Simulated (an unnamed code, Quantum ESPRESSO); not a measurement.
# Lattice dynamics of AgI (Fm-3m) in two programs

Wanted: phonon bands, density of states and zone-centre response of AgI (Fm-3m).

Program: Quantum ESPRESSO 7.5. Level of theory: DFT LDA, scalar-relativistic, plane waves, PseudoDojo norm-conserving pseudopotentials. Results are calculated unless marked as measured.

This is a report of a sequence of runs, with most program output left out.

### Step 1. The starting structure

The structure is cubic, space group Fm-3m (No. 225). The conventional cell has a = 6.169 Å, b = 6.169 Å, c = 6.169 Å, α = 90.00°, β = 90.00°, γ = 90.00°. Nearest to Ag lie 6 I at 3.08 Å. Nearest to I lie 6 Ag at 3.08 Å. Farther neighbours and most contacts between anions are not listed.

As a file:

```cif
data_structure
_symmetry_space_group_name_H-M 'P 1'
_symmetry_Int_Tables_number 1
_cell_length_a 4.3621
_cell_length_b 4.3621
_cell_length_c 4.3621
_cell_angle_alpha 60.000
_cell_angle_beta 60.000
_cell_angle_gamma 60.000
_cell_volume 58.69
loop_
_atom_site_label
_atom_site_type_symbol
_atom_site_fract_x
_atom_site_fract_y
_atom_site_fract_z
_atom_site_occupancy
Ag1 Ag 0.00000 0.00000 0.00000 1
I2 I 0.50000 0.50000 0.50000 1
```

### Step 2. A probe with smearing

A cheap run with smearing and empty bands tells whether the crystal has a gap, which decides between fixed occupations and smearing later on.

The input, probe.in:

```
 &control
    calculation='scf',
    prefix='x',
    outdir='./tmp',
    pseudo_dir='./pseudo',
    tprnfor=.true.,
    tstress=.true.,
    verbosity='high',
 /
 &system
    ibrav=0,
    nat=2,
    ntyp=2,
    ecutwfc=86.0,
    occupations='smearing',
    smearing='gaussian',
    degauss=0.01,
 /
 &electrons
    conv_thr=1.0d-07,
    mixing_beta=0.7,
    electron_maxstep=100,
 /
ATOMIC_SPECIES
 Ag    107.8682  Ag.upf
 I     126.9045  I.upf
CELL_PARAMETERS angstrom
    -3.084500000    0.000000000    3.084500000
     0.000000000    3.084500000    3.084500000
    -3.084500000    3.084500000    0.000000000
ATOMIC_POSITIONS crystal
 Ag     0.000000000   0.000000000   0.000000000
 I      0.500000000   0.500000000   0.500000000
K_POINTS automatic
 6 6 6 0 0 0
```

Launch:

```sh
$ OMP_NUM_THREADS=1 mpirun -n 4 pw.x -nk 4 -in probe.in > probe.out
```

It took 6.2 s on 4 MPI ranks of Arm Neoverse V2, shared host.

This step gave:

* volume per atom: 29.35 Å³
* pressure: -5.142 GPa
* gap on the k-mesh: 0.5123 eV

A gap of 0.51 eV opens on this mesh, so the crystal is taken as an insulator; the start stands at -5.1 GPa.

### Step 3. Relaxing the cell and atoms

Frequencies change by per cents with a per cent of volume, so the structure is first brought to rest at this level of theory.

The input, relax.in:

```
 &control
    calculation='vc-relax',
    prefix='x',
    outdir='./tmp',
    pseudo_dir='./pseudo',
    tprnfor=.true.,
    tstress=.true.,
    forc_conv_thr=2.0d-05,
    etot_conv_thr=1.0d-07,
    nstep=40,
 /
 &system
    ibrav=0,
    nat=2,
    ntyp=2,
    ecutwfc=86.0,
    occupations='fixed',
    nbnd=15,
 /
 &electrons
    conv_thr=1.0d-11,
    mixing_beta=0.7,
    electron_maxstep=100,
 /
 &ions
 /
 &cell
    press_conv_thr=0.1,
 /
ATOMIC_SPECIES
 Ag    107.8682  Ag.upf
 I     126.9045  I.upf
CELL_PARAMETERS angstrom
    -3.084500000    0.000000000    3.084500000
     0.000000000    3.084500000    3.084500000
    -3.084500000    3.084500000    0.000000000
ATOMIC_POSITIONS crystal
 Ag     0.000000000   0.000000000   0.000000000
 I      0.500000000   0.500000000   0.500000000
K_POINTS automatic
 8 8 8 0 0 0
```

Launch:

```sh
$ OMP_NUM_THREADS=1 mpirun -n 4 pw.x -nk 4 -in relax.in > relax.out
```

Elapsed: 73 s, on 4 MPI ranks.

Relaxation path:

```
step  energy less that of the first step (eV)  largest force (eV/Å)  pressure (GPa)  volume (Å³)
   1                                   0.0000                0.0000           -5.16        58.69
   2                                  -0.0458                0.0000           -4.42        57.16
   3                                  -0.0984                0.0000           -3.03        54.92
   4                                  -0.1332                0.0000           -0.20        51.66
   5                                  -0.1333                0.0000            0.03        51.45
   6                                  -0.1333                0.0000            0.00        51.48
   7                                  -0.1333                0.0000            0.00        51.48
   8                                  -0.1330                0.0000           -0.01        51.48
```

```csv
"conventional cell, symmetrised",before,after,change
a (Å),6.169,5.905,-4.3 %
b (Å),6.169,5.905,-4.3 %
c (Å),6.169,5.905,-4.3 %
volume (Å³/atom),29.35,25.74,-12.3 %
```

Final coordinates:

```xyz
2
Lattice="-2.9526 0.0000 2.9526 0.0000 2.9526 2.9526 -2.9526 2.9526 0.0000" Properties=species:S:1:pos:R:3 pbc="T T T"
Ag    0.0000    0.0000    0.0000
I    -2.9526    2.9526    2.9526
```

The last row of the table of steps is pw.x's closing run on a basis chosen anew for the final cell, so its energy can jump.

This step gave:

* volume per atom: 25.74 Å³
* pressure: -0.01300 GPa
* gap on the k-mesh: 0.1584 eV

The volume changes by -12.3 % from the cell with which this run began.

### Step 4. Self-consistent run for the response

The response is built on this ground state, so it is converged far tighter than an energy would need. With a gap, occupations are fixed, which also allows the response to an electric field.

The input, scf.in:

```
 &control
    calculation='scf',
    prefix='x',
    outdir='./tmp',
    pseudo_dir='./pseudo',
    tprnfor=.true.,
    tstress=.true.,
 /
 &system
    ibrav=0,
    nat=2,
    ntyp=2,
    ecutwfc=86.0,
    occupations='fixed',
    nbnd=15,
 /
 &electrons
    conv_thr=1.0d-12,
    mixing_beta=0.7,
    electron_maxstep=100,
 /
ATOMIC_SPECIES
 Ag    107.8682  Ag.upf
 I     126.9045  I.upf
CELL_PARAMETERS angstrom
    -2.952623489    0.000000000    2.952623489
     0.000000000    2.952623489    2.952623489
    -2.952623489    2.952623489    0.000000000
ATOMIC_POSITIONS crystal
 Ag     0.000000000   0.000000000   0.000000000
 I      0.500000000   0.500000000   0.500000000
K_POINTS automatic
 8 8 8 0 0 0
```

Launch:

```sh
$ OMP_NUM_THREADS=1 mpirun -n 4 pw.x -nk 4 -in scf.in > scf.out
```

It took 11 s on 4 MPI ranks; 45 s of CPU time.

The cell stands at -0.013 GPa, close enough for phonons.

### Step 5. Linear response on the mesh

Linear response treats each wavevector in the unit cell, with no supercell; the 2×2×2 mesh fixes the range of the force constants to be had.

The input, ph.in:

```
phonons
 &inputph
    prefix='x',
    outdir='./tmp',
    fildyn='x.dyn',
    tr2_ph=1.0d-18,
    epsil=.true.,
    ldisp=.true.,
    nq1=2,
    nq2=2,
    nq3=2,
 /
```

Launch:

```sh
$ OMP_NUM_THREADS=1 mpirun -n 4 ph.x -nk 4 -in ph.in > ph.out
```

Elapsed: 18 min, on 4 MPI ranks; 73 min of CPU time.

Numbers from this step:

* miss of the charge sum rule: 0.03217 e
* largest acoustic frequency at the zone centre before the sum rule: 1.38 cm⁻¹
* highest optical zone-centre mode (no LO-TO term): 75.23 cm⁻¹
* lowest optical zone-centre mode: 75.23 cm⁻¹
* mean high-frequency dielectric constant: 8.911
* largest Born charge in size (third of the trace): 1.703 e
* lowest mode on the q mesh (acoustic ones at the zone centre apart): -42.35 cm⁻¹

Frequencies (cm⁻¹) at each irreducible wavevector; negative means imaginary. Frequencies by wavevector:

| q (fractions) | star | mode 1 | mode 2 | mode 3 | mode 4 | mode 5 | mode 6 |
| --- | --- | --- | --- | --- | --- | --- | --- |
| 0 0 0 | 1 | 1.38 | 1.38 | 1.38 | 75.23 | 75.23 | 75.23 |
| 0 0 -0.5 | 4 | -42.35 | -42.35 | 68.32 | 68.32 | 94.68 | 116.4 |
| 0 -0.5 -0.5 | 3 | 32.08 | 32.08 | 48.34 | 97.08 | 97.08 | 118.9 |

Optical modes; normalised displacements of the dynamical-matrix file. Modes at Γ, with each element's share of the kinetic energy:

```csv
mode,frequency (cm⁻¹),symmetry,Ag %,I %
1,75.2,T1u,54,46
2,75.2,T1u,54,46
3,75.2,T1u,54,46
```

Displacements in mode 1 (75.2 cm⁻¹), the largest set to 1:
```
Ag1 -1.00  0.99  0.30
I2   0.85 -0.84 -0.25
```

Born charge (rows field, columns displacement), before the sum rule (e), principal values of the symmetric part by kind of site:

```
atom  atoms with these values    low  middle   high   mean
 Ag1                        1   1.67    1.67   1.67   1.67
  I2                        1  -1.70   -1.70  -1.70  -1.70
```

In full for I2:

```
-1.70  0.00  0.00
 0.00 -1.70  0.00
 0.00  0.00 -1.70
```

High-frequency dielectric tensor:

```
8.91 0.00 0.00
0.00 8.91 0.00
0.00 0.00 8.91
```

The acoustic modes at Γ come out as far as 1.4 cm⁻¹ from zero, where they should vanish, a small numerical error; the Born charges miss their sum rule by 0.032 e, which is fair.

### Step 6. Fourier transform to real space

The dynamical matrices of the mesh are Fourier-transformed to force constants in real space, after the long-range dipole part is taken out.

The input, q2r.in:

```
 &input
    fildyn='x.dyn',
    zasr='crystal',
    flfrc='x.fc',
 /
```

Launch:

```sh
$ q2r.x < q2r.in > q2r.out
```

The job ended after 0.47 s (1 thread).

### Step 7. Dispersion

From the force constants any wavevector is cheap; points of the mesh come back as solved, but for the sum rule and, in polar crystals, the LO-TO term at Γ; the rest is interpolation.

The input, matdyn.in:

```
 &input
    asr='crystal',
    flfrc='x.fc',
    flfrq='x.freq',
    flvec='x.modes',
    q_in_band_form=.true.,
    q_in_cryst_coord=.true.,
 /
8
  0.0000000   0.0000000   0.0000000  12  ! GAMMA
  0.0000000   0.5000000   0.5000000  12  ! X
 -0.0000000   0.6250000   0.3750000   1  ! U
 -0.3750000   0.3750000  -0.0000000  12  ! K
  0.0000000   0.0000000   0.0000000  12  ! GAMMA
 -0.0000000   0.5000000  -0.0000000  12  ! L
 -0.2500000   0.5000000   0.2500000  12  ! W
  0.0000000   0.5000000   0.5000000   1  ! X
```

Launch:

```sh
$ matdyn.x -in matdyn.in > matdyn.out
```

The job ended after 0.48 s (1 thread).

This step gave:

```yaml
lowest_frequency_on_the_path: -42.35 cm⁻¹
```

Matdyn.x, sum rule crystal. Phonon branches along the path, in cm⁻¹:

| point | branch 1 | branch 2 | branch 3 | branch 4 | branch 5 | branch 6 |
| --- | --- | --- | --- | --- | --- | --- |
| Γ | 0 | 0 | 0 | 75 | 75 | 104 |
| halfway | 17 | 17 | 77 | 84 | 85 | 85 |
| X | 32 | 32 | 48 | 97 | 97 | 119 |
| halfway | 31 | 42 | 48 | 93 | 98 | 116 |
| U | 25 | 45 | 61 | 83 | 100 | 110 |
| jump to K | 25 | 45 | 61 | 83 | 100 | 110 |
| halfway | -25 | 14 | 62 | 76 | 86 | 102 |
| Γ | 0 | 0 | 0 | 75 | 75 | 104 |
| halfway | -22 | -22 | 67 | 69 | 69 | 111 |
| L | -42 | -42 | 68 | 68 | 95 | 116 |
| halfway | -7 | 31 | 70 | 72 | 92 | 112 |
| W | 41 | 41 | 68 | 74 | 105 | 105 |
| halfway | 34 | 47 | 47 | 90 | 99 | 114 |
| X | 32 | 32 | 48 | 97 | 97 | 119 |

The path dips to 42i cm⁻¹.

### Step 8. Sums over the zone

Sums over the zone need many more wavevectors than were solved, so the interpolation is sampled on a dense mesh.

The input, matdyn.in:

```
 &input
    asr='crystal',
    flfrc='x.fc',
    dos=.true.,
    fldos='x.dos',
    nk1=13,
    nk2=13,
    nk3=13,
    deltaE=1.0,
 /
```

Launch:

```sh
$ matdyn.x -in matdyn.in > matdyn.out
```

The job ended after 1.2 s (1 thread).

Numbers from this step:

* share of modes beyond 3i cm⁻¹ on the dense interpolated mesh: 0.1004

The phonon density of states has structure finer than the step of the table below, so its rows give means over 5 cm⁻¹, whole bins alone (the curve runs from -41.8 to 118 cm⁻¹). Peaks (cm⁻¹: height): total 31.2: 0.0564, 63.2: 0.101, 76.2: 0.0899, 92.2: 0.0874, 110.2: 0.0964; Ag 31.2: 0.0281, 63.2: 0.0867, 76.2: 0.0627, 91.2: 0.0624; I 31.2: 0.0283, 97.2: 0.0371, 110.2: 0.0788.

Tetrahedra. Table of phonon density of states by wavenumber; means over each step; values in 1/cm⁻¹/cell:

```csv
wavenumber (cm⁻¹),total,Ag,I
-35,0.00943,3.1e-4,0.00912
-30,0.0143,7.2e-4,0.0136
-25,0.0183,0.00133,0.0170
-20,0.0195,0.00210,0.0174
-15,0.0179,0.00285,0.0151
-10,0.0186,0.00391,0.0147
-5,0.0237,0.00661,0.0171
0,0.0188,0.00505,0.0138
5,0.0175,0.00474,0.0127
10,0.0180,0.00519,0.0129
15,0.0204,0.00625,0.0142
20,0.0243,0.00813,0.0162
25,0.0341,0.0132,0.0210
30,0.0476,0.0222,0.0253
35,0.0385,0.0186,0.0199
40,0.0376,0.0197,0.0179
45,0.0253,0.0152,0.0101
50,0.0128,0.00911,0.00367
55,0.0204,0.0150,0.00543
60,0.0470,0.0379,0.00914
65,0.0868,0.0745,0.0122
70,0.0610,0.0503,0.0107
75,0.0700,0.0502,0.0198
80,0.0770,0.0540,0.0230
85,0.0598,0.0400,0.0198
90,0.0673,0.0460,0.0213
95,0.0605,0.0320,0.0284
100,0.0506,0.0178,0.0328
105,0.0664,0.0162,0.0502
110,0.0849,0.0159,0.0690
115,0.0272,0.00368,0.0235
```

### Step 9. Modes with the sum rule

A rigid shift of the crystal must cost nothing, but grids and finite bases break this; the acoustic sum rule is imposed before the matrix is diagonalised again. With Born charges the intensities follow, and the static dielectric tensor.

The input, dynmat.in:

```
 &input
    fildyn='x.dyn1',
    asr='simple',
    lperm=.true.,
 /
```

Launch:

```sh
$ dynmat.x -in dynmat.in > dynmat.out
```

Elapsed: 0.47 s, on 1 thread.

Read from the output:

```
highest optical zone-centre mode (no LO-TO term) : 75.22 cm⁻¹
lowest optical zone-centre mode                  : 75.22 cm⁻¹
mean static dielectric constant                  : 17.15
```

Zone-centre frequencies as printed; negative means imaginary. Modes:

| mode | frequency (cm⁻¹) |
| --- | --- |
| 1 | 0 |
| 2 | 0 |
| 3 | 0 |
| 4 | 75.22 |
| 5 | 75.22 |
| 6 | 75.22 |

Degenerate modes summed, no LO-TO term. Infrared lines, with heights relative to the strongest:

```csv
position (cm⁻¹),lines merged,label,"IR intensity, relative"
75,3,T1u,100
```

Static dielectric tensor (ions relaxed, fixed cell):

```
17.15  0.00  0.00
 0.00 17.15  0.00
 0.00  0.00 17.15
```

The rule moves no optical mode by more than 0.1 cm⁻¹.

### Step 10. Sum rules set otherwise: a sum rule for molecules or wires on a crystal

This rule also removes rotations, which suits molecules and not a crystal; it is tried to see the harm.

The input, dynmat.in:

```
 &input
    fildyn='x.dyn1',
    asr='zero-dim',
    lperm=.true.,
 /
```

Launch:

```sh
$ dynmat.x -in dynmat.in > dynmat.out
```

Wall time 0.47 s (1 thread).

The program raised no error, yet the settings are not those of a careful run.

The fault: a sum rule for molecules or wires on a crystal; 2 optical modes are projected out to zero frequency, as if they were rotations, and the static dielectric tensor is spoilt.

For a crystal the rule has to be 'simple' or 'crystal'.

Zone-centre frequencies as printed; negative means imaginary. Modes:

```csv
mode,frequency (cm⁻¹)
1,0
2,0
3,0
4,0
5,0
6,75.23
```

### Step 11. Sum rules set otherwise (asr no)

Without the rule the raw error of the acoustic modes shows.

The input, dynmat.in:

```
 &input
    fildyn='x.dyn1',
    asr='no',
    lperm=.true.,
 /
```

Launch:

```sh
$ dynmat.x -in dynmat.in > dynmat.out
```

Elapsed: 0.47 s, on 1 thread.

Read from the output:

```
highest optical zone-centre mode (no LO-TO term) : 75.23 cm⁻¹
lowest optical zone-centre mode                  : 75.23 cm⁻¹
mean static dielectric constant                  : 17.14
```

Zone-centre frequencies as printed; negative means imaginary. Modes:

| mode | frequency (cm⁻¹) |
| --- | --- |
| 1 | 1.38 |
| 2 | 1.38 |
| 3 | 1.38 |
| 4 | 75.23 |
| 5 | 75.23 |
| 6 | 75.23 |

Against the first rule no mode moves by more than 1.4 cm⁻¹.

### Step 12. Modes along a direction of q (1 0 0)

A longitudinal polar mode sets up a macroscopic field that stiffens it; the term hangs on the direction from which q goes to zero.

The input, dynmat.in:

```
 &input
    fildyn='x.dyn1',
    asr='simple',
    q(1)=1.0,
    q(2)=0.0,
    q(3)=0.0,
 /
```

Launch:

```sh
$ dynmat.x -in dynmat.in > dynmat.out
```

Run time: 0.47 s. Hardware: 1 thread.

This step gave:

| Property | Result |
| --- | --- |
| highest mode moved by the LO-TO term | 104.4 cm⁻¹ |

Zone-centre frequencies as printed; negative means imaginary. Modes:

| mode | frequency (cm⁻¹) |
| --- | --- |
| 1 | 0 |
| 2 | 0 |
| 3 | 0 |
| 4 | 75.22 |
| 5 | 75.22 |
| 6 | 104.4 |

The field moves one mode, from 75 to 104 cm⁻¹; the others stay.

### Step 13. The dispersion under another sum rule (asr simple)

The sum rule corrects the force constants themselves, so it can shift branches at any wavevector, low ones most.

The input, matdyn.in:

```
 &input
    asr='simple',
    flfrc='x.fc',
    flfrq='x.freq',
    flvec='x.modes',
    q_in_band_form=.true.,
    q_in_cryst_coord=.true.,
 /
8
  0.0000000   0.0000000   0.0000000   8  ! GAMMA
  0.0000000   0.5000000   0.5000000   8  ! X
 -0.0000000   0.6250000   0.3750000   1  ! U
 -0.3750000   0.3750000  -0.0000000   8  ! K
  0.0000000   0.0000000   0.0000000   8  ! GAMMA
 -0.0000000   0.5000000  -0.0000000   8  ! L
 -0.2500000   0.5000000   0.2500000   8  ! W
  0.0000000   0.5000000   0.5000000   1  ! X
```

Launch:

```sh
$ matdyn.x -in matdyn.in > matdyn.out
```

The job ended after 0.49 s (1 thread).

At the labelled points the branches move by no more than 0.2 cm⁻¹.

(Part 1 of 2 ends here.)

[Host names and launcher messages were left out of these logs when they were recorded.]

[Logs are printed without paths, hosts, clocks, repeated set-up lines and the standing remarks that a program may print on its own settings, such as how far it seeks lower states.]

[Hosts, paths, dates, database ids (printed as entryN), source tags and the programs' standing remarks are cut or masked in the printed files.]
